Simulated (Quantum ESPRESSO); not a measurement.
# The (111) face of fcc Sr (6-atom slab): surface electronic structure, part 3 of 8

Wanted: the bands by layer, the work function or ionisation potential, and valence spectra of the (111) face of fcc Sr (6-atom slab).

Quantum ESPRESSO 7.5; DFT, PBE, plane waves, ultrasoft GBRV pseudopotentials, scalar-relativistic (the session's first sound run).

So far. Step 2 (The crystal that the slab is cut from: self-consistent …): The run ends at a pressure of -0.31 GPa.

## 4. Projected DOS and spectra

projwfc.x splits the states by atom and shell, which the spectra need, since each shell has its own cross section.

projwfc.in reads:

```
&projwfc
  prefix = 'pes'
  outdir = './tmp'
  filpdos = 'pes'
  ngauss = 0
  degauss = 0.00735
  DeltaE = 0.05
  Emin = -25.02
  Emax = 16.98
/
```

Launch:

```
OMP_NUM_THREADS=1 mpirun -n 4 projwfc.x -nk 4 -in projwfc.in > projwfc.out
```

What it wrote:

```text
[banner, memory and clock lines left out]
Program PROJWFC v.7.5 starts

          URL

     ./tmp/pes.save/

     IMPORTANT: XC functional enforced from input :
     Exchange-correlation= PBE
                           (   1   4   3   4   0   0   0)
     Any further DFT definition will be discarded
     Please, verify this is what you really want

     G-vector sticks info

     Check: negative core charge=   -0.000002

     negative rho (up, down):  6.679E-02 0.000E+00

     Gaussian broadening (read from input): ngauss,degauss=   0    0.007350

     Calling projwave ....

  Problem Sizes
  natomwfc =           13
  nbnd     =           17
  nkstot   =          104
  npwx     =         1641
  nkb      =           18

     Atomic states used for projection
     (read from pseudopotential files):

     state #   1: atom   1 (Sr ), wfc  1 (l=0 m= 1)
     state #   2: atom   1 (Sr ), wfc  2 (l=1 m= 1)
     state #   3: atom   1 (Sr ), wfc  2 (l=1 m= 2)
     state #   4: atom   1 (Sr ), wfc  2 (l=1 m= 3)
     state #   5: atom   1 (Sr ), wfc  3 (l=2 m= 1)
     state #   6: atom   1 (Sr ), wfc  3 (l=2 m= 2)
     state #   7: atom   1 (Sr ), wfc  3 (l=2 m= 3)
     state #   8: atom   1 (Sr ), wfc  3 (l=2 m= 4)
     state #   9: atom   1 (Sr ), wfc  3 (l=2 m= 5)
     state #  10: atom   1 (Sr ), wfc  4 (l=0 m= 1)
     state #  11: atom   1 (Sr ), wfc  5 (l=1 m= 1)
     state #  12: atom   1 (Sr ), wfc  5 (l=1 m= 2)
     state #  13: atom   1 (Sr ), wfc  5 (l=1 m= 3)

 k =   0.0000000000  0.0000000000  0.0000000000
==== e(   1) =   -31.66176 eV ====
     psi = 0.965*[#   1]+0.035*[#  10]
    |psi|^2 = 1.000
==== e(   2) =   -13.55510 eV ====
     psi = 0.327*[#   2]+0.327*[#   3]+0.327*[#   4]+0.007*[#  11]+0.007*[#  12]
          +0.007*[#  13]
    |psi|^2 = 1.000
==== e(   3) =   -13.55510 eV ====
     psi = 0.327*[#   2]+0.327*[#   3]+0.327*[#   4]+0.007*[#  11]+0.007*[#  12]
          +0.007*[#  13]
    |psi|^2 = 1.000
==== e(   4) =   -13.55510 eV ====
     psi = 0.327*[#   2]+0.327*[#   3]+0.327*[#   4]+0.007*[#  11]+0.007*[#  12]
          +0.007*[#  13]
    |psi|^2 = 1.000
==== e(   5) =     1.37309 eV ====
     psi = 0.965*[#  10]+0.035*[#   1]
    |psi|^2 = 1.000
==== e(   6) =     7.30889 eV ====
     psi = 0.330*[#   6]+0.330*[#   7]+0.330*[#   9]
    |psi|^2 = 0.991
==== e(   7) =     7.30889 eV ====
     psi = 0.330*[#   6]+0.330*[#   7]+0.330*[#   9]
    |psi|^2 = 0.991
==== e(   8) =     7.30889 eV ====
     psi = 0.330*[#   6]+0.330*[#   7]+0.330*[#   9]
    |psi|^2 = 0.991
==== e(   9) =     8.73970 eV ====
     psi = 0.497*[#   5]+0.497*[#   8]
    |psi|^2 = 0.995
==== e(  10) =     8.73970 eV ====
     psi = 0.497*[#   5]+0.497*[#   8]
    |psi|^2 = 0.995
==== e(  11) =    11.91124 eV ====

    |psi|^2 = 0.000
==== e(  12) =    13.91408 eV ====

    |psi|^2 = 0.000
==== e(  13) =    13.91408 eV ====

    |psi|^2 = 0.000
==== e(  14) =    13.91408 eV ====

    |psi|^2 = 0.000
==== e(  15) =    15.67684 eV ====

    |psi|^2 = 0.000
==== e(  16) =    19.38081 eV ====
     psi = 0.185*[#  11]+0.185*[#  12]+0.185*[#  13]+0.004*[#   2]+0.004*[#   3]
          +0.004*[#   4]
    |psi|^2 = 0.566
[...]
psi = 0.185*[#  11]+0.185*[#  12]+0.185*[#  13]+0.004*[#   2]+0.004*[#   3]
          +0.004*[#   4]
[...]
k =   0.0505076272  0.0505076272 -0.0505076272
[...]
psi = 0.948*[#   1]+0.024*[#  10]+0.009*[#  11]+0.009*[#  12]+0.009*[#  13]

[...]
psi = 0.327*[#   2]+0.327*[#   3]+0.327*[#   4]+0.005*[#  11]+0.005*[#  12]
          +0.005*[#  13]+0.004*[#  10]
[...]
psi = 0.326*[#   2]+0.326*[#   3]+0.326*[#   4]+0.007*[#  11]+0.007*[#  12]
          +0.007*[#  13]
[...]
psi = 0.326*[#   2]+0.326*[#   3]+0.326*[#   4]+0.007*[#  11]+0.007*[#  12]
          +0.007*[#  13]
[...]
psi = 0.899*[#  10]+0.037*[#   1]+0.021*[#  11]+0.021*[#  12]+0.021*[#  13]

[...]
psi = 0.329*[#   6]+0.329*[#   7]+0.329*[#   9]
[...]
psi = 0.330*[#   6]+0.330*[#   7]+0.330*[#   9]
[...]
psi = 0.330*[#   6]+0.330*[#   7]+0.330*[#   9]
[...]
psi = 0.494*[#   5]+0.494*[#   8]
[...]
psi = 0.494*[#   5]+0.494*[#   8]
[...]
psi = 0.001*[#   6]+0.001*[#   7]+0.001*[#   9]
[...]
psi = 0.001*[#  11]+0.001*[#  12]+0.001*[#  13]
[...]
psi = 0.002*[#   5]+0.002*[#   8]
[...]
psi = 0.002*[#   5]+0.002*[#   8]
[...]
psi = 0.004*[#  11]+0.004*[#  12]+0.004*[#  13]+0.002*[#  10]
[...]
psi = 0.102*[#  11]+0.102*[#  12]+0.102*[#  13]+0.026*[#  10]+0.005*[#   1]
          +0.002*[#   2]+0.002*[#   3]+0.002*[#   4]
[...]
psi = 0.125*[#  11]+0.125*[#  12]+0.125*[#  13]+0.003*[#   2]+0.003*[#   3]
          +0.003*[#   4]
[...]
k =   0.1010152545  0.1010152545 -0.1010152545
[...]
psi = 0.916*[#   1]+0.025*[#  11]+0.025*[#  12]+0.025*[#  13]+0.006*[#  10]

[...]
psi = 0.328*[#   2]+0.328*[#   3]+0.328*[#   4]+0.011*[#  10]+0.002*[#  11]
          +0.002*[#  12]+0.002*[#  13]
[...]
psi = 0.326*[#   2]+0.326*[#   3]+0.326*[#   4]+0.007*[#  11]+0.007*[#  12]
          +0.007*[#  13]
[...]
psi = 0.326*[#   2]+0.326*[#   3]+0.326*[#   4]+0.007*[#  11]+0.007*[#  12]
          +0.007*[#  13]
[...]
+0.002*[#   6]+0.002*[#   7]+0.002*[#   9]+0.001*[#   2]+0.001*[#   3]
          +0.001*[#   4]
[...]
+0.002*[#  12]+0.002*[#  13]
[...]
psi = 0.003*[#  11]+0.003*[#  12]+0.003*[#  13]+0.002*[#  10]
[...]
+0.003*[#   6]+0.003*[#   7]+0.003*[#   9]
[...]
+0.001*[#   2]+0.001*[#   3]+0.001*[#   4]
[...]
+0.002*[#   2]+0.002*[#   3]+0.002*[#   4]
[...]
+0.002*[#   2]+0.002*[#   3]+0.002*[#   4]
[...]
k =   0.1515228817  0.1515228817 -0.1515228817
[...]
+0.003*[#   7]+0.003*[#   9]
[...]
psi = 0.328*[#   2]+0.328*[#   3]+0.328*[#   4]+0.014*[#  10]
[...]
+0.008*[#  13]
[...]
+0.008*[#  13]
[...]
+0.010*[#   6]+0.010*[#   7]+0.010*[#   9]+0.002*[#   2]+0.002*[#   3]
          +0.002*[#   4]
[...]
k =  -0.3030457634 -0.4040610178  0.4040610178
[...]
+0.019*[#  11]+0.019*[#  12]+0.019*[#  13]+0.010*[#  10]
[...]
psi = 0.004*[#  10]+0.001*[#   6]+0.001*[#   7]+0.001*[#   9]
[...]
k =  -0.2525381361 -0.3535533906  0.3535533906
[...]
+0.016*[#  11]+0.016*[#  12]+0.016*[#  13]+0.004*[#  10]
[...]
psi = 0.010*[#  11]+0.010*[#  12]+0.010*[#  13]+0.002*[#  10]
[...]
psi = 0.003*[#  10]+0.002*[#  11]+0.002*[#  12]+0.002*[#  13]
[...]
+0.014*[#  11]+0.014*[#  12]+0.014*[#  13]+0.001*[#  10]
[...]
+0.003*[#   9]+0.003*[#   2]+0.003*[#   3]+0.003*[#   4]
[...]
+0.002*[#  10]+0.001*[#  11]+0.001*[#  12]+0.001*[#  13]
[...]
+0.009*[#  11]+0.009*[#  12]+0.009*[#  13]+0.003*[#  10]
[...]
psi = 0.328*[#   2]+0.328*[#   3]+0.328*[#   4]+0.014*[#  10]
[...]
+0.005*[#  10]+0.004*[#  11]+0.004*[#  12]+0.004*[#  13]
[...]
psi = 0.328*[#   2]+0.328*[#   3]+0.328*[#   4]+0.014*[#  10]
[...]
+0.003*[#  10]+0.001*[#  11]+0.001*[#  12]+0.001*[#  13]
[...]
psi = 0.490*[#   5]+0.490*[#   8]
[...]
psi = 0.497*[#   5]+0.497*[#   8]
[...]
psi = 0.883*[#   1]+0.038*[#  11]+0.038*[#  12]+0.038*[#  13]
[...]
psi = 0.327*[#   2]+0.327*[#   3]+0.327*[#   4]+0.017*[#  10]
[...]
psi = 0.327*[#   2]+0.327*[#   3]+0.327*[#   4]+0.015*[#  10]
[...]
psi = 0.005*[#   5]+0.005*[#   8]
[...]
psi = 0.006*[#  10]+0.002*[#  11]+0.002*[#  12]+0.002*[#  13]
[...]
psi = 0.003*[#  10]+0.002*[#  11]+0.002*[#  12]+0.002*[#  13]
[...]
psi = 0.012*[#  10]+0.001*[#  11]+0.001*[#  12]+0.001*[#  13]
[...]
psi = 0.009*[#  10]+0.008*[#  11]+0.008*[#  12]+0.008*[#  13]
[...]
psi = 0.036*[#  11]+0.036*[#  12]+0.036*[#  13]+0.004*[#  10]
[...]
psi = 0.328*[#   2]+0.328*[#   3]+0.328*[#   4]+0.016*[#  10]
[...]
psi = 0.487*[#   5]+0.487*[#   8]
[...]
k =   0.3030457634 -0.0000000000  0.0000000000
[...]
psi = 0.327*[#   2]+0.327*[#   3]+0.327*[#   4]+0.018*[#  10]
[...]
psi = 0.330*[#   6]+0.330*[#   7]+0.330*[#   9]
[...]
psi = 0.325*[#   6]+0.325*[#   7]+0.325*[#   9]
[...]
psi = 0.325*[#   6]+0.325*[#   7]+0.325*[#   9]
[...]
psi = 0.497*[#   5]+0.497*[#   8]
[...]
psi = 0.002*[#   6]+0.002*[#   7]+0.002*[#   9]
[...]
k =   0.3535533906  0.0505076272 -0.0505076272
[...]
psi = 0.869*[#   1]+0.039*[#  11]+0.0
[... cut ...]
[...]
k =  -0.1515228817 -0.4545686450  0.5555838995
[...]
psi = 0.001*[#  11]+0.001*[#  12]+0.001*[#  13]
[...]
k =  -0.1010152545 -0.4040610178  0.5050762723
[...]
psi = 0.007*[#  10]+0.002*[#   6]+0.002*[#   7]+0.002*[#   9]
[...]
psi = 0.001*[#   6]+0.001*[#   7]+0.001*[#   9]
[...]
k =  -0.0505076272 -0.3535533906  0.4545686450
[...]
+0.002*[#   3]+0.002*[#   4]
[...]
psi = 0.003*[#  10]+0.002*[#   6]+0.002*[#   7]+0.002*[#   9]
[...]
k =  -0.0000000000 -0.3030457634  0.4040610178
[...]
+0.006*[#   6]+0.006*[#   7]+0.006*[#   9]
[...]
+0.001*[#   7]+0.001*[#   9]
[...]
+0.006*[#   9]+0.001*[#  11]+0.001*[#  12]+0.001*[#  13]
[...]
+0.007*[#   2]+0.007*[#   3]+0.007*[#   4]
[...]
+0.020*[#  13]+0.004*[#   2]+0.004*[#   3]+0.004*[#   4]
[...]
+0.003*[#   6]+0.003*[#   7]+0.003*[#   9]+0.002*[#  10]
[...]
+0.003*[#  13]
[...]
+0.048*[#   8]+0.047*[#   1]
[...]
+0.021*[#   9]+0.002*[#   2]+0.002*[#   3]+0.002*[#   4]
[...]
+0.001*[#  10]
[...]
+0.002*[#  13]
[...]
+0.001*[#  13]
[...]
k =   0.5050762723  0.1010152545  0.0000000000
[...]
+0.006*[#   5]+0.006*[#   8]
[...]
+0.003*[#  12]+0.003*[#  13]
[...]
+0.006*[#  13]+0.002*[#   6]+0.002*[#   7]+0.002*[#   9]
[...]
+0.007*[#  13]
[...]
+0.005*[#   2]+0.005*[#   3]+0.005*[#   4]
[...]
+0.002*[#  13]
[...]
+0.001*[#   3]+0.001*[#   4]
[...]
+0.043*[#  11]+0.043*[#  12]+0.043*[#  13]+0.005*[#  10]
[...]
+0.021*[#  13]
[...]
+0.012*[#  11]+0.012*[#  12]+0.012*[#  13]
[...]
+0.033*[#   6]+0.033*[#   7]+0.033*[#   9]+0.009*[#   5]+0.009*[#   8]
          +0.001*[#   2]+0.001*[#   3]+0.001*[#   4]
[...]
+0.040*[#   9]+0.003*[#   2]+0.003*[#   3]+0.003*[#   4]
[...]
+0.006*[#   6]+0.006*[#   7]+0.006*[#   9]+0.003*[#   2]+0.003*[#   3]
          +0.003*[#   4]+0.002*[#   5]+0.002*[#   8]
[...]
psi = 0.015*[#  11]+0.015*[#  12]+0.015*[#  13]
[...]
+0.001*[#  10]
[...]
psi = 0.012*[#  11]+0.012*[#  12]+0.012*[#  13]
[...]
k =  -0.1515228817 -0.5555838995  0.6565991540
[...]
psi = 0.920*[#   1]+0.025*[#  10]+0.012*[#  11]+0.012*[#  12]+0.012*[#  13]
          +0.007*[#   5]+0.007*[#   8]+0.001*[#   6]+0.001*[#   7]+0.001*[#   9]

    |psi|^2 = 1.000
==== e(   2) =   -13.70228 eV ====
     psi = 0.326*[#   2]+0.326*[#   3]+0.326*[#   4]+0.004*[#  10]+0.004*[#  11]
          +0.004*[#  12]+0.004*[#  13]+0.002*[#   6]+0.002*[#   7]+0.002*[#   9]

    |psi|^2 = 1.000
==== e(   3) =   -13.62588 eV ====
     psi = 0.326*[#   2]+0.326*[#   3]+0.326*[#   4]+0.003*[#  11]+0.003*[#  12]
          +0.003*[#  13]+0.003*[#   6]+0.003*[#   7]+0.003*[#   9]
    |psi|^2 = 1.000
==== e(   4) =   -13.61041 eV ====
     psi = 0.325*[#   2]+0.325*[#   3]+0.325*[#   4]+0.006*[#  11]+0.006*[#  12]
          +0.006*[#  13]+0.002*[#   5]+0.002*[#   8]
    |psi|^2 = 1.000
==== e(   5) =     4.11479 eV ====
     psi = 0.209*[#   5]+0.209*[#   8]+0.127*[#  10]+0.120*[#  11]+0.120*[#  12]
          +0.120*[#  13]+0.022*[#   1]+0.018*[#   6]+0.018*[#   7]+0.018*[#   9]
          +0.005*[#   2]+0.005*[#   3]+0.005*[#   4]
    |psi|^2 = 0.998
==== e(   6) =     5.50174 eV ====
     psi = 0.316*[#   6]+0.316*[#   7]+0.316*[#   9]+0.010*[#   5]+0.010*[#   8]
          +0.007*[#  11]+0.007*[#  12]+0.007*[#  13]+0.002*[#   2]+0.002*[#   3]
          +0.002*[#   4]+0.001*[#  10]
    |psi|^2 = 0.997
==== e(   7) =     6.04907 eV ====
     psi = 0.241*[#   5]+0.241*[#   8]+0.087*[#  11]+0.087*[#  12]+0.087*[#  13]
          +0.073*[#   6]+0.073*[#   7]+0.073*[#   9]+0.024*[#  10]+0.003*[#   2]
          +0.003*[#   3]+0.003*[#   4]
    |psi|^2 = 0.993
==== e(   8) =     8.36073 eV ====
     psi = 0.285*[#   5]+0.285*[#   8]+0.070*[#   6]+0.070*[#   7]+0.070*[#   9]
          +0.045*[#  11]+0.045*[#  12]+0.045*[#  13]+0.038*[#  10]+0.001*[#   1]

    |psi|^2 = 0.951
==== e(   9) =     9.07521 eV ====
     psi = 0.226*[#   6]+0.226*[#   7]+0.226*[#   9]+0
```

Wall time 1.4 s (4 MPI ranks of Intel Xeon Platinum 8488C (Sapphire Rapids), shared host); 4.9 s of CPU time.

Numbers from this step:

```yaml
zero_of_energy: Fermi level
share_of_occupied_states_in_no_projected_shell: 4.00e-4 of the occupied states in the window
dos_at_the_fermi_level: 1.398 states/eV/cell
```

Simulated valence spectra by photon energy, shown to 13 eV, since a deeper line would dwarf them at some energies; the 100 % can be that line's tail at the edge; this run's widths, added to any smearing of the DOS itself: Gaussian 0.2 eV, Lorentzian 0.2 eV. Intensity against binding energy, zero at the Fermi level; values in % of the maximum within 13 eV:

| binding energy (eV) | 21.2 eV | 150 eV | 1486.7 eV | 5950 eV | 9251.7 eV |
| --- | --- | --- | --- | --- | --- |
| -1.0 | 2.11 | 2.34 | 2.84 | 2.87 | 2.53 |
| -0.5 | 5.74 | 5.94 | 6.38 | 5.43 | 4.71 |
| 0.0 | 58.1 | 56.7 | 54.8 | 34.8 | 27.6 |
| 0.5 | 98.6 | 99.7 | 97.5 | 77.9 | 70.0 |
| 1.0 | 71.2 | 78.1 | 84.4 | 94.2 | 92.0 |
| 1.5 | 34.9 | 44.6 | 56.3 | 86.1 | 88.4 |
| 2.0 | 16.7 | 27.7 | 40.8 | 79.8 | 84.8 |
| 2.5 | 7.78 | 18.9 | 31.2 | 72.6 | 79.2 |
| 3.0 | 3.40 | 13.5 | 23.4 | 61.5 | 68.4 |
| 3.5 | 1.31 | 6.49 | 11.4 | 30.8 | 34.5 |
| 4.0 | 0.601 | 1.50 | 2.91 | 5.62 | 5.71 |
| 4.5 | 0.411 | 0.957 | 2.09 | 3.41 | 3.20 |
| 5.0 | 0.307 | 0.769 | 1.87 | 2.83 | 2.52 |
| 5.5 | 0.240 | 0.678 | 1.81 | 2.63 | 2.26 |
| 6.0 | 0.193 | 0.631 | 1.82 | 2.58 | 2.16 |
| 6.5 | 0.159 | 0.611 | 1.88 | 2.63 | 2.16 |
| 7.0 | 0.134 | 0.609 | 1.98 | 2.73 | 2.22 |
| 7.5 | 0.114 | 0.621 | 2.10 | 2.89 | 2.32 |
| 8.0 | 0.0981 | 0.645 | 2.26 | 3.09 | 2.46 |
| 8.5 | 0.0855 | 0.680 | 2.45 | 3.35 | 2.65 |
| 9.0 | 0.0752 | 0.727 | 2.68 | 3.65 | 2.88 |
| 9.5 | 0.0666 | 0.787 | 2.96 | 4.02 | 3.16 |
| 10.0 | 0.0595 | 0.862 | 3.29 | 4.47 | 3.50 |
| 10.5 | 0.0534 | 0.954 | 3.68 | 5.00 | 3.91 |
| 11.0 | 0.0483 | 1.07 | 4.16 | 5.65 | 4.41 |
| 11.5 | - | 1.21 | 4.75 | 6.45 | 5.03 |
| 12.0 | - | 1.39 | 5.48 | 7.44 | 5.79 |
| 12.5 | - | 1.61 | 6.40 | 8.68 | 6.75 |

Recipe: projected DOS times atomic cross section and asymmetry factor (linear light, 0° from the polarisation), occupied states only, Fermi edge at 300 K, a Lorentzian width of 0.2 eV growing by 0 eV per eV of binding energy, and a resolution of 0.2 eV. Curves are cut 10 eV under the photon energy, above any shell that the free atom's threshold puts out of reach, or at the lower edge of the window: 11.2 eV at 21.2 eV, 20.5 eV at 150 eV, 20.5 eV at 1486.7 eV, 20.5 eV at 5950 eV and 20.5 eV at 9251.7 eV. Matrix elements of the solid and inelastic losses aren't modelled, nor non-dipole terms, which matter above 3 keV.

Share of each shell in the spectrum's area (%), by photon energy:

| shell | 21.2 eV | 150 eV | 1486.7 eV | 5950 eV | 9251.7 eV |
| --- | --- | --- | --- | --- | --- |
| Sr 5s | 1.2 | 1.9 | 0.9 | 2.0 | 3.0 |
| Sr 4p | 0.0 | 90.4 | 97.1 | 97.1 | 96.3 |
| Sr 5p | 4.4 | 0.6 | 0.5 | 0.5 | 0.5 |
| Sr 4d | 94.3 | 7.1 | 1.6 | 0.3 | 0.2 |

Cross sections used, in Mb an electron:

| shell | 21.2 eV | 150 eV | 1486.7 eV | 5950 eV | 9251.7 eV |
| --- | --- | --- | --- | --- | --- |
| Sr 5s | 0.031 | 0.0066 | 1.6e-4 | 1.0e-5 | 3.8e-6 |
| Sr 4p | - | 0.046 | 0.0018 | 5.6e-5 | 1.5e-5 |
| Sr 5p | 0.084 | 0.0019 | 6.4e-5 | 2.0e-6 | 5.6e-7 |
| Sr 4d | 2.5 | 0.028 | 2.4e-4 | 1.8e-6 | 3.2e-7 |

At the Fermi level the DOS is 1.40 states/eV a cell, and on the broadened curves Sr 4d holds 57 % of the total there.

[end of part 3 of 8]

[Logs are printed without paths, hosts, clocks, repeated set-up lines and the standing remarks that a program may print on its own settings, such as how far it seeks lower states.]

[Hosts, paths, dates, database ids (printed as entryN), source tags and the programs' standing remarks are cut or masked in the printed files.]

[Maps of the electrostatic potential energy from the unnamed code leave out the sawtooth potential of an applied field or a dipole correction, so their vacuum need not be flat; work functions include it.]
